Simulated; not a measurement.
# Charge state 0 of Mg_i (4-fold void) in MgF2 (P4_2/mnm)

Aim: the structure, spin and electronic states of Mg_i (4-fold void) in MgF2 (P4_2/mnm) with charge 0. The model is a cell of 72 host atoms with 1 Mg put in.

Main program and level: unnamed code; plane-wave PAW DFT, PBEsol; relaxation and single points of a defect supercell.

### Step 1. The structure

The cell holds 73 atoms: 25 Mg and 48 F. Its edges and angles: a = 9.279 Å, b = 9.279 Å, c = 9.191 Å, α = 90.0°, β = 90.0°, γ = 90.0°. It derives from MgF2 (space group P4_2/mnm). Nearest the centre at fractional (0.000, 0.250, 0.250): Mg73 at 0.00 Å, F6 at 1.84 Å, F45 at 1.84 Å, F40 at 1.84 Å, F11 at 1.84 Å, Mg26 at 2.44 Å, Mg8 at 2.44 Å, Mg37 at 2.44 Å.

Structure file:

```xyz
73
Lattice="9.2787 0.0000 0.0000 0.0000 9.2787 0.0000 0.0000 0.0000 9.1909" Properties=species:S:1:pos:R:3 pbc="T T T"
Mg    2.3197    2.3197    1.5318
Mg    0.0000    0.0000    0.0000
F     3.2315    3.2315    0.0000
F     3.7276    0.9118    1.5318
F     1.4079    1.4079    0.0000
F     0.9118    3.7276    1.5318
Mg    2.3197    2.3197    4.5955
Mg    0.0000    0.0000    3.0636
F     3.2315    3.2315    3.0636
F     3.7276    0.9118    4.5955
F     1.4079    1.4079    3.0636
F     0.9118    3.7276    4.5955
Mg    2.3197    2.3197    7.6591
Mg    0.0000    0.0000    6.1273
F     3.2315    3.2315    6.1273
F     3.7276    0.9118    7.6591
F     1.4079    1.4079    6.1273
F     0.9118    3.7276    7.6591
Mg    2.3197    6.9591    1.5318
Mg    0.0000    4.6394    0.0000
F     3.2315    7.8709    0.0000
F     3.7276    5.5512    1.5318
F     1.4079    6.0472    0.0000
F     0.9118    8.3669    1.5318
Mg    2.3197    6.9591    4.5955
Mg    0.0000    4.6394    3.0636
F     3.2315    7.8709    3.0636
F     3.7276    5.5512    4.5955
F     1.4079    6.0472    3.0636
F     0.9118    8.3669    4.5955
Mg    2.3197    6.9591    7.6591
Mg    0.0000    4.6394    6.1273
F     3.2315    7.8709    6.1273
F     3.7276    5.5512    7.6591
F     1.4079    6.0472    6.1273
F     0.9118    8.3669    7.6591
Mg    6.9591    2.3197    1.5318
Mg    4.6394    0.0000    0.0000
F     7.8709    3.2315    0.0000
F     8.3669    0.9118    1.5318
F     6.0472    1.4079    0.0000
F     5.5512    3.7276    1.5318
Mg    6.9591    2.3197    4.5955
Mg    4.6394    0.0000    3.0636
F     7.8709    3.2315    3.0636
F     8.3669    0.9118    4.5955
F     6.0472    1.4079    3.0636
F     5.5512    3.7276    4.5955
Mg    6.9591    2.3197    7.6591
Mg    4.6394    0.0000    6.1273
F     7.8709    3.2315    6.1273
F     8.3669    0.9118    7.6591
F     6.0472    1.4079    6.1273
F     5.5512    3.7276    7.6591
Mg    6.9591    6.9591    1.5318
Mg    4.6394    4.6394    0.0000
F     7.8709    7.8709    0.0000
F     8.3669    5.5512    1.5318
F     6.0472    6.0472    0.0000
F     5.5512    8.3669    1.5318
Mg    6.9591    6.9591    4.5955
Mg    4.6394    4.6394    3.0636
F     7.8709    7.8709    3.0636
F     8.3669    5.5512    4.5955
F     6.0472    6.0472    3.0636
F     5.5512    8.3669    4.5955
Mg    6.9591    6.9591    7.6591
Mg    4.6394    4.6394    6.1273
F     7.8709    7.8709    6.1273
F     8.3669    5.5512    7.6591
F     6.0472    6.0472    6.1273
F     5.5512    8.3669    7.6591
Mg    0.0000    2.3197    2.2977
```

Known beforehand: the electronic dielectric constant, (2.03, 2.03, 2.06), and the static one, (5.73, 5.73, 4.84), from a response run on this crystal (DFPT, PBEsol) at that run's own cell.

The cell's shortest repeat is 9.2 Å.

### Step 2. Relaxation, PBEsol

Each atom starts 0.05 Å or so off its site in a random direction: a symmetric start keeps its symmetry, and would miss off-centre moves and Jahn–Teller distortions. Forces are taken at one point at (¼, ¼, ¼).

q0.relax/input.yaml reads:

```yaml
crystal:
  lattice:
    - [4.63936861, 0.0, 0.0]
    - [0.0, 4.63936861, 0.0]
    - [0.0, 0.0, 3.06364118]
  atoms:
    - { symbol: Mg, position: [0.5, 0.5, 0.5] }
    - { symbol: Mg, position: [0.0, 0.0, 0.0] }
    - { symbol: F, position: [0.69653738, 0.69653738, 0.0] }
    - { symbol: F, position: [0.80346262, 0.19653738, 0.5] }
    - { symbol: F, position: [0.30346262, 0.30346262, 0.0] }
    - { symbol: F, position: [0.19653738, 0.80346262, 0.5] }
  supercell: [2, 2, 3]
  defects: [{ interstitial: { symbol: Mg, position: [0.0, 0.25, 0.25] } }]
basis:
  ecutwfc: 420
  xc_grid: 2
hamiltonian:
  xc: pbesol
  pseudopotentials: { kind: paw, paw: { folder: soft_1 }, xc_functional: pbe }
kpoints:
  mp_grid: { grid: [1, 1, 1], shift: [0.25, 0.25, 0.25] }
scf:
  occupations: { method: fixed }
  max_iter: 60
output:
  forces: true
  charged_corrections: { epsilon: [2.03, 2.03, 2.06], static_epsilon: [5.73, 5.73, 4.84] }
relax:
  f_tol: 0.02
  max_steps: 80
  random_displacement: { amplitude: 0.05, seed: 7788 }
checkpoint:
  write: "../q0.relax.run"
  compress: false
  write_wavefunctions: true
  write_every: 100000
```

Run with:

```sh
dft run input.yaml --threads 8 --pin off --max-ram 15073MiB --backend cpu --events-out ev --progress --plain --runs-dir out
```

Numbers of over 12 decimals in the logs are rounded to 6 here.

The log of the run:

```text
[... repeated set-up lines and file paths are left out, and long positions are rounded to six places ...]
Engine: dft, aarch64-unknown-linux-gnu
Pseudopotentials: kind: paw
Pseudopotential: Mg, paw, valence charge 10, recommended cutoff 420 eV (normal), soft_1/Mg.paw
Pseudopotential: F, paw, valence charge 7, recommended cutoff 420 eV (normal), soft_1/F.paw
Functional definition: PBEsol
  exchange = pbesol_x
  correlation = pbesol_c
Crystal: 73 atoms, lattice volume = 791.292 Å³
Basis set: ecut = 420 eV, 15483 PW (Γ), exchange–correlation on 128×128×128 points (8 copies of the dense FFT grid, shifted against one another)
Bands: 366, of which v1, the nominal top of the filled ones, is band 293 counted from 1 (292 counted from 0)
Symmetry: 1 space group operations
k-points: 1
Non-local potential: Mg, projectors of the file, l = 0: 3, l = 1: 2, l = 2: 1
Non-local potential: F, projectors of the file, l = 0: 2, l = 1: 2, l = 2: 1
PAW form: soft (Blöchl's): semilocal exchange-correlation on the pseudo side does not see the compensation charge
PAW frozen core: Mg, regenerated for the run's functional, and the local potential with it (the file was generated under x = pbe(κ = 0.804, μ = 0.219515), c = pbe(β = 0.066725))
PAW frozen core: F, regenerated for the run's functional, and the local potential with it (the file was generated under x = pbe(κ = 0.804, μ = 0.219515), c = pbe(β = 0.066725))
PAW one-centre angular grid: Mg, 110 points (default); XC on 64 Gauss nodes
PAW one-centre angular grid: F, 110 points (default); XC on 64 Gauss nodes
Initial density: superposition of atomic densities (chi_scale 0.1, normalization cell, long waves kept (reshape's long-wave potential 0.60 eV rms))
Initial wavefunctions: pseudopotential atomic-orbital guess
Functional: x = pbesol(κ = 0.804, μ = 0.123457), c = pbesol(β = 0.046)
SCF iter   1: F=—  HF=-86364.592799 eV  |F-HF|=—  |Δ(HF+E_count)|=         —  Δρ=1.21e-1  dr2=8.62e1  ethr=3.10e-3  ⟨swp⟩=5.0  Hψ=1235  notcnv=0  defer=70
preconditioner: auto → Resta (q_TF=auto, 2.595 Å⁻¹)  ε∞=3.1  [insulator: Δε(μ)=1.984 eV  Ē_g=17.857 eV  n_scr=250 (ndim 8)  ℏωp=25.7 eV  f_vac=0.004  ε∞_Penn≈3.1]
SCF iter   2: F=—  HF=-86338.636852 eV  |F-HF|=—  |Δ(HF+E_count)|=    2.60e1  Δρ=4.90e-2  dr2=1.70e1  ethr=3.10e-3  ⟨swp⟩=3.0  Hψ=697  notcnv=0  defer=70
SCF iter   3: F=—  HF=-86335.250668 eV  |F-HF|=—  |Δ(HF+E_count)|=    3.39e0  Δρ=1.91e-2  dr2=3.12e0  ethr=2.91e-3  ⟨swp⟩=3.0  Hψ=666  notcnv=0  defer=66
SCF iter   4: F=—  HF=-86334.491754 eV  |F-HF|=—  |Δ(HF+E_count)|=   7.59e-1  Δρ=4.46e-3  dr2=1.99e-1  ethr=5.33e-4  ⟨swp⟩=2.0  Hψ=688  notcnv=0  defer=69
SCF iter   5: F=—  HF=-86334.477717 eV  |F-HF|=—  |Δ(HF+E_count)|=   1.40e-2  Δρ=1.52e-3  dr2=1.27e-2  ethr=3.39e-5  ⟨swp⟩=2.0  Hψ=443  notcnv=0  defer=71
SCF iter   6: F=—  HF=-86334.486623 eV  |F-HF|=—  |Δ(HF+E_count)|=   8.91e-3  Δρ=1.11e-3  dr2=5.37e-3  ethr=2.16e-6  ⟨swp⟩=2.0  Hψ=495  notcnv=0  defer=71
SCF iter   7: F=—  HF=-86334.487758 eV  |F-HF|=—  |Δ(HF+E_count)|=   1.13e-3  Δρ=1.68e-4  dr2=1.53e-4  ethr=9.17e-7  ⟨swp⟩=2.0  Hψ=557  notcnv=0  defer=71
SCF iter   8: F=—  HF=-86334.487925 eV  |F-HF|=—  |Δ(HF+E_count)|=   1.67e-4  Δρ=4.44e-5  dr2=1.41e-5  ethr=2.62e-8  ⟨swp⟩=2.0  Hψ=544  notcnv=0  defer=71
SCF iter   9: F=-86334.487942 eV  HF=-86334.487943 eV  |F-HF|=9.07e-7  |Δ(HF+E_count)|=   1.80e-5  Δρ=2.18e-5  dr2=2.18e-6  ethr=1.71e-9  ⟨swp⟩=4.0  Hψ=1091  notcnv=0
SCF 1 converged in 9 iterations: F = -86334.487942 eV  dr2 = 2.18e-6
  greatest PAW one-centre occupation: 1.000 electrons in one spin orbital (limit 2), on the Mg atom at site 72 (counted from 0), in its partial waves of l = 1
relax step   1: F+E_penalty+E_count = -86334.48794247 eV  Δ(F+E_penalty+E_count) = +0.000e0 eV  max|allowed force component| = 2.987e0 eV/Å  Δτ_max = 0.0000 Å  (9 SCF iters, dr2 threshold 1.00e-5 eV, accepted)
[... the SCF cycles and remarks between the steps are left out from here to the last step ...]
relax step   2: F+E_penalty+E_count = -86335.89900365 eV  Δ(F+E_penalty+E_count) = -1.411e0 eV  max|allowed force component| = 1.981e0 eV/Å  Δτ_max = 0.0900 Å  (5 SCF iters, dr2 threshold 1.00e-4 eV, accepted)
relax step   3: F+E_penalty+E_count = -86337.18990124 eV  Δ(F+E_penalty+E_count) = -1.291e0 eV  max|allowed force component| = 2.839e-1 eV/Å  Δτ_max = 0.2000 Å  (6 SCF iters, dr2 threshold 1.00e-4 eV, accepted)
relax step   4: F+E_penalty+E_count = -86337.20077267 eV  Δ(F+E_penalty+E_count) = -1.087e-2 eV  max|allowed force component| = 2.414e-1 eV/Å  Δτ_max = 0.2000 Å  (7 SCF iters, dr2 threshold 5.04e-6 eV, accepted)
relax step   5: F+E_penalty+E_count = -86337.20836610 eV  Δ(F+E_penalty+E_count) = -7.593e-3 eV  max|allowed force component| = 2.572e-1 eV/Å  Δτ_max = 0.2000 Å  (8 SCF iters, dr2 threshold 3.64e-6 eV, accepted)
relax step   6: F+E_penalty+E_count = -86337.33617834 eV  Δ(F+E_penalty+E_count) = -1.278e-1 eV  max|allowed force component| = 1.590e-1 eV/Å  Δτ_max = 0.2000 Å  (6 SCF iters, dr2 threshold 4.78e-5 eV, accepted)
relax step   7: F+E_penalty+E_count = -86337.40394615 eV  Δ(F+E_penalty+E_count) = -6.777e-2 eV  max|allowed force component| = 1.460e-1 eV/Å  Δτ_max = 0.2000 Å  (7 SCF iters, dr2 threshold 9.65e-6 eV, accepted)
relax step   8: F+E_penalty+E_count = -86337.39017352 eV  Δ(F+E_penalty+E_count) = +1.377e-2 eV  max|allowed force component| = 3.313e-1 eV/Å  Δτ_max = 0.0986 Å  (6 SCF iters, dr2 threshold 8.14e-6 eV, rejected (line search))
relax step   9: F+E_penalty+E_count = -86337.43301576 eV  Δ(F+E_penalty+E_count) = -2.907e-2 eV  max|allowed force component| = 7.049e-2 eV/Å  Δτ_max = 0.0480 Å  (7 SCF iters, accepted)
relax step  10: F+E_penalty+E_count = -86337.44145728 eV  Δ(F+E_penalty+E_count) = -8.442e-3 eV  max|allowed force component| = 2.471e-1 eV/Å  Δτ_max = 0.1000 Å  (7 SCF iters, dr2 threshold 1.16e-6 eV, accepted)
relax step  11: F+E_penalty+E_count = -86337.45549757 eV  Δ(F+E_penalty+E_count) = -1.404e-2 eV  max|allowed force component| = 6.653e-2 eV/Å  Δτ_max = 0.0292 Å  (5 SCF iters, dr2 threshold 1.42e-5 eV, accepted)
relax step  12: F+E_penalty+E_count = -86337.49404009 eV  Δ(F+E_penalty+E_count) = -3.854e-2 eV  max|allowed force component| = 2.332e-1 eV/Å  Δτ_max = 0.2000 Å  (9 SCF iters, accepted)
relax step  13: F+E_penalty+E_count = -86337.54942002 eV  Δ(F+E_penalty+E_count) = -5.538e-2 eV  max|allowed force component| = 2.367e-1 eV/Å  Δτ_max = 0.1968 Å  (7 SCF iters, dr2 threshold 3.94e-6 eV, accepted)
[...]
relax step  20: F+E_penalty+E_count = -86337.68098799 eV  Δ(F+E_penalty+E_count) = -1.180e-2 eV  max|allowed force component| = 2.847e-1 eV/Å  Δτ_max = 0.1447 Å  (6 SCF iters, dr2 threshold 2.07e-5 eV, accepted)
relax step  21: F+E_penalty+E_count = -86337.72428726 eV  Δ(F+E_penalty+E_count) = -4.330e-2 eV  max|allowed force component| = 1.858e-1 eV/Å  Δτ_max = 0.2000 Å  (6 SCF iters, dr2 threshold 8.11e-5 eV, accepted)
relax step  22: F+E_penalty+E_count = -86337.74220695 eV  Δ(F+E_penalty+E_count) = -1.792e-2 eV  max|allowed force component| = 1.336e-1 eV/Å  Δτ_max = 0.0573 Å  (5 SCF iters, dr2 threshold 1.47e-5 eV, accepted)
relax step  23: F+E_penalty+E_count = -86337.74974673 eV  Δ(F+E_penalty+E_count) = -7.540e-3 eV  max|allowed force component| = 8.862e-2 eV/Å  Δτ_max = 0.0304 Å  (5 SCF iters, dr2 threshold 7.59e-6 eV, accepted)
relax step  24: F+E_penalty+E_count = -86337.75243977 eV  Δ(F+E_penalty+E_count) = -2.693e-3 eV  max|allowed force component| = 1.504e-1 eV/Å  Δτ_max = 0.1680 Å  (7 SCF iters, dr2 threshold 3.46e-6 eV, accepted)
relax step  25: F+E_penalty+E_count = -86337.76870798 eV  Δ(F+E_penalty+E_count) = -1.627e-2 eV  max|allowed force component| = 8.392e-2 eV/Å  Δτ_max = 0.0367 Å  (5 SCF iters, dr2 threshold 9.96e-6 eV, accepted)
relax step  26: F+E_penalty+E_count = -86337.79206930 eV  Δ(F+E_penalty+E_count) = -2.336e-2 eV  max|allowed force component| = 1.175e-1 eV/Å  Δτ_max = 0.2000 Å  (7 SCF iters, dr2 threshold 2.19e-6 eV, accepted)
relax step  27: F+E_penalty+E_count = -86337.80180435 eV  Δ(F+E_penalty+E_count) = -9.735e-3 eV  max|allowed force component| = 2.139e-1 eV/Å  Δτ_max = 0.1951 Å  (7 SCF iters, dr2 threshold 4.30e-6 eV, accepted)
relax step  28: F+E_penalty+E_count = -86337.78311678 eV  Δ(F+E_penalty+E_count) = +1.869e-2 eV  max|allowed force component| = 4.462e-1 eV/Å  Δτ_max = 0.2000 Å  (5 SCF iters, dr2 threshold 4.58e-5 eV, rejected (line search))
relax step  29: F+E_penalty+E_count = -86337.83486521 eV  Δ(F+E_penalty+E_count) = -3.306e-2 eV  max|allowed force component| = 1.399e-1 eV/Å  Δτ_max = 0.0962 Å  (8 SCF iters, accepted)
relax step  30: F+E_penalty+E_count = -86337.84443639 eV  Δ(F+E_penalty+E_count) = -9.571e-3 eV  max|allowed force component| = 5.522e-2 eV/Å  Δτ_max = 0.1000 Å  (5 SCF iters, dr2 threshold 8.36e-6 eV, accepted)
relax step  31: F+E_penalty+E_count = -86337.84812492 eV  Δ(F+E_penalty+E_count) = -3.689e-3 eV  max|allowed force component| = 1.163e-1 eV/Å  Δτ_max = 0.1073 Å  (7 SCF iters, dr2 threshold 4.75e-7 eV, accepted)
relax step  32: F+E_penalty+E_count = -86337.85182352 eV  Δ(F+E_penalty+E_count) = -3.699e-3 eV  max|allowed force component| = 8.069e-2 eV/Å  Δτ_max = 0.0448 Å  (5 SCF iters, dr2 threshold 2.11e-6 eV, accepted)
relax step  33: F+E_penalty+E_count = -86337.85195395 eV  Δ(F+E_penalty+E_count) = -1.304e-4 eV  max|allowed force component| = 7.867e-2 eV/Å  Δτ_max = 0.1098 Å  (6 SCF iters, dr2 threshold 3.13e-6 eV, accepted)
relax step  34: F+E_penalty+E_count = -86337.85515781 eV  Δ(F+E_penalty+E_count) = -3.204e-3 eV  max|allowed force component| = 4.125e-2 eV/Å  Δτ_max = 0.0284 Å  (5 SCF iters, dr2 threshold 2.98e-6 eV, accepted)
relax step  35: F+E_penalty+E_count = -86337.85614922 eV  Δ(F+E_penalty+E_count) = -9.914e-4 eV  max|allowed force component| = 3.170e-2 eV/Å  Δτ_max = 0.0305 Å  (6 SCF iters, dr2 threshold 4.68e-7 eV, accepted)
SCF iter   1: F=—  HF=-86337.854867 eV  |F-HF|=—  |Δ(HF+E_count)|=         —  Δρ=7.52e-4  dr2=2.25e-3  ethr=4.57e-6  ⟨swp⟩=5.0  Hψ=650  notcnv=0  defer=71
SCF iter   2: F=—  HF=-86337.854507 eV  |F-HF|=—  |Δ(HF+E_count)|=   3.60e-4  Δρ=3.83e-4  dr2=5.31e-4  ethr=3.84e-7  ⟨swp⟩=2.0  Hψ=587  notcnv=0  defer=71
SCF iter   3: F=—  HF=-86337.854452 eV  |F-HF|=—  |Δ(HF+E_count)|=   5.45e-5  Δρ=7.53e-5  dr2=2.55e-5  ethr=9.06e-8  ⟨swp⟩=2.0  Hψ=568  notcnv=0  defer=67
SCF iter   4: F=—  HF=-86337.856416 eV  |F-HF|=—  |Δ(HF+E_count)|=   1.96e-3  Δρ=2.55e-5  dr2=2.80e-6  ethr=4.35e-9  ⟨swp⟩=2.0  Hψ=590  notcnv=0  defer=66
SCF iter   5: F=—  HF=-86337.856416 eV  |F-HF|=—  |Δ(HF+E_count)|=   1.46e-7  Δρ=6.07e-6  dr2=2.01e-7  ethr=4.77e-10  ⟨swp⟩=2.0  Hψ=502  notcnv=0  defer=66
SCF iter   6: F=-86337.856416 eV  HF=-86337.856417 eV  |F-HF|=2.11e-8  |Δ(HF+E_count)|=   6.77e-8  Δρ=2.59e-6  dr2=3.38e-8  ethr=1.71e-11  ⟨swp⟩=4.0  Hψ=1197  notcnv=0
SCF 36 converged in 6 iterations: F = -86337.856416 eV  dr2 = 3.38e-8
relax step  36: F+E_penalty+E_count = -86337.85641648 eV  Δ(F+E_penalty+E_count) = -2.673e-4 eV  max|allowed force component| = 9.491e-3 eV/Å  Δτ_max = 0.0156 Å  (6 SCF iters, accepted)
NSCF: frozen V_eff on 1 k-points
the band table was solved once a step of the walk had ended and its energy, with any forces and stress, was formed, with the checks that follow a solve (1465 applications of the Hamiltonian). They found nothing against the state; [...]
SCF converged after 6 iterations
Free energy (F): -86337.856416 eV
Harris-Foulkes:  -86337.856417 eV  (|F-HF|=2.11e-8)
Internal energy: -86337.856416 eV  (E = F + TS)
E sigma→0 (E₀):  -86337.856416 eV
Fermi energy:    8.161052 eV
--- Per-component energies (eV) ---
  E_band       = -10091.291344
  E_kinetic    = 11334.955029
  E_local      = -67495.948104  (includes V_loc(G=0)·N_el)
  E_nonlocal   = 9086.060073
  E_hartree    = 23569.905362
  E_xc         = -4339.717204
  E_vxc        = -5606.042387  (∫ρ·V_xc dr)
  E_paw        = -16763.110295  (= ΣΔE_a)
  E_vpaw       = -4550.153256  (= ΣTr[D̂ρ^β])
  E_aug_tail   = 0.029150  (compensation charges beyond the density's cutoff)
  E_ewald      = -41733.539234
  E_core_change = 3.508806  (= ΣΔE_core)
  E_smearing   = -0.000000  (= −TS)
  E_closure    = -0.000000  (closes the sum)
  Σ components = -86337.856416   (vs F -86337.856416, Δ=0.00e0)
--- Forces (eV/Å), atoms counted from 1 ---
  atom   1  Mg     0.00263904     0.00021014    -0.00344428
  atom   2  Mg    -0.00369530     0.00110437    -0.00949099
  [... 3 atoms left out ...]
  atom   6  F     -0.00076323     0.00397739    -0.00099257
  [... 1 atom left out ...]
  atom   8  Mg     0.00522780    -0.00416970     0.00286113
  [... 2 atoms left out ...]
  atom  11  F      0.00111528     0.00311367     0.00104139
  atom  12  F     -0.00240958     0.00158615    -0.00050834
  [... 13 atoms left out ...]
  atom  26  Mg     0.00373194    -0.00410140     0.00041187
  [... 10 atoms left out ...]
  atom  37  Mg    -0.00168544    -0.00541530    -0.00133968
  [... 2 atoms left out ...]
  atom  40  F      0.00519792     0.00628493    -0.00007254
  [... 4 atoms left out ...]
  atom  45  F     -0.00371614     0.00882266     0.00003979
  [... 27 atoms left out ...]
  atom  73  Mg    -0.00482636    -0.00318241    -0.00002339
  max |Σ_I F_I| component: 9.88e-5 eV/Å
--- Band table (eV) ---
  k-point 0: bands = ["-68.2825", "-68.2544", "-68.2510", "-68.1926", [... 358 left out ...] "18.0333", "18.1003", "18.1526", "18.1912"]
--- Relaxed structure (36 steps of the walk, 33 accepted, 0 SCFs on fresh bases) ---
  F+E_penalty+E_count = -86337.85641648 eV   max|allowed force component| = 9.491e-3 eV/Å
  atoms:
    - { symbol: Mg, position: [0.252888, 0.266479, 0.167722] }
    - { symbol: Mg, position: [-0.001861, 0.004307, -0.001320] }
    [... 3 atoms left out ...]
    - { symbol: F, position: [0.116487, 0.438013, 0.152347] }
    [... 1 atom left out ...]
    - { symbol: Mg, position: [0.033252, -0.143462, 0.331939] }
    [... 2 atoms left out ...]
    - { symbol: F, position: [0.144271, 0.023743, 0.330491] }
    - { symbol: F, position: [0.116988, 0.438846, 0.512414] }
    [... 13 atoms left out ...]
    - { symbol: Mg, position: [0.010391, 0.494829, 0.332405] }
    [... 10 atoms left out ...]
    - { symbol: Mg, position: [0.739114, 0.250851, 0.160437] }
    [... 2 atoms left out ...]
    - { symbol: F, position: [0.895258, 0.103140, 0.163881] }
    [... 4 atoms left out ...]
    - { symbol: F, position: [0.847233, 0.342650, 0.332249] }
    [... 27 atoms left out ...]
    - { symbol: Mg, position: [0.009284, 0.176101, 0.332378] }
```

Run time: 4 min. Hardware: 8 threads of Arm Neoverse V1, shared host; peak memory 1.9 GiB; 30 min of CPU time.

The steps of the relaxation (22 of 36):

| step | energy less that of the first step (eV) | largest force component (eV/Å) |
| --- | --- | --- |
| 1 | 0.0000 | 2.9865 |
| 3 | -2.7020 | 0.2839 |
| 4 | -2.7128 | 0.2414 |
| 6 | -2.8482 | 0.1590 |
| 8 | -2.9022 | 0.3313 |
| 9 | -2.9451 | 0.0705 |
| 11 | -2.9676 | 0.0665 |
| 13 | -3.0615 | 0.2367 |
| 14 | -3.0789 | 0.3813 |
| 16 | -3.1456 | 0.0990 |
| 18 | -3.1692 | 0.1026 |
| 19 | -3.1812 | 0.1438 |
| 21 | -3.2363 | 0.1858 |
| 23 | -3.2618 | 0.0886 |
| 24 | -3.2645 | 0.1504 |
| 26 | -3.3041 | 0.1175 |
| 28 | -3.2952 | 0.4462 |
| 29 | -3.3469 | 0.1399 |
| 31 | -3.3602 | 0.1163 |
| 33 | -3.3640 | 0.0787 |
| 34 | -3.3672 | 0.0413 |
| 36 | -3.3685 | 0.0095 |

Relaxation steps 8, 15, 28 were tried and not accepted.

The atoms that moved most (Å, from the sites as typed, ahead of the random displacement, the mean shift of all atoms taken out):

| atom | dx | dy | dz | length |
| --- | --- | --- | --- | --- |
| Mg8 | 0.308 | -1.329 | -0.013 | 1.364 |
| F11 | -0.070 | -1.185 | -0.027 | 1.188 |
| Mg73 | 0.085 | -0.684 | 0.757 | 1.023 |
| F24 | -0.124 | -0.372 | -0.335 | 0.516 |
| F30 | -0.116 | -0.358 | 0.306 | 0.485 |
| F12 | 0.173 | 0.347 | 0.113 | 0.403 |
| F6 | 0.168 | 0.339 | -0.132 | 0.401 |
| F29 | -0.079 | 0.198 | -0.010 | 0.213 |

The largest force component ends at 0.0095 eV/Å, within the tolerance of 0.02 eV/Å. The energy fell by 3.37 eV, counted from the randomly displaced start.

Neighbours of Mg73 at the end:

| atom | distance (Å) |
| --- | --- |
| F11 | 1.889 |
| F46 | 1.993 |
| F40 | 1.994 |
| F45 | 2.156 |
| Mg7 | 2.845 |
| Mg1 | 2.846 |
| Mg26 | 2.957 |
| Mg8 | 2.973 |

(Part 1 of 2 ends here.)

[Logs are printed without paths, hosts, clocks, repeated set-up lines and the standing remarks that a program may print on its own settings, such as how far it seeks lower states.]

[Hosts, paths, dates, database ids (printed as entryN), source tags and the programs' standing remarks are cut or masked in the printed files.]

[A defect's name tells the site on which it was built; relaxed atoms can leave that site.]

[For some hosts the program warned that the k-mesh of the response run may be too coarse for force constants and the static dielectric constant; such warnings are not shown here.]
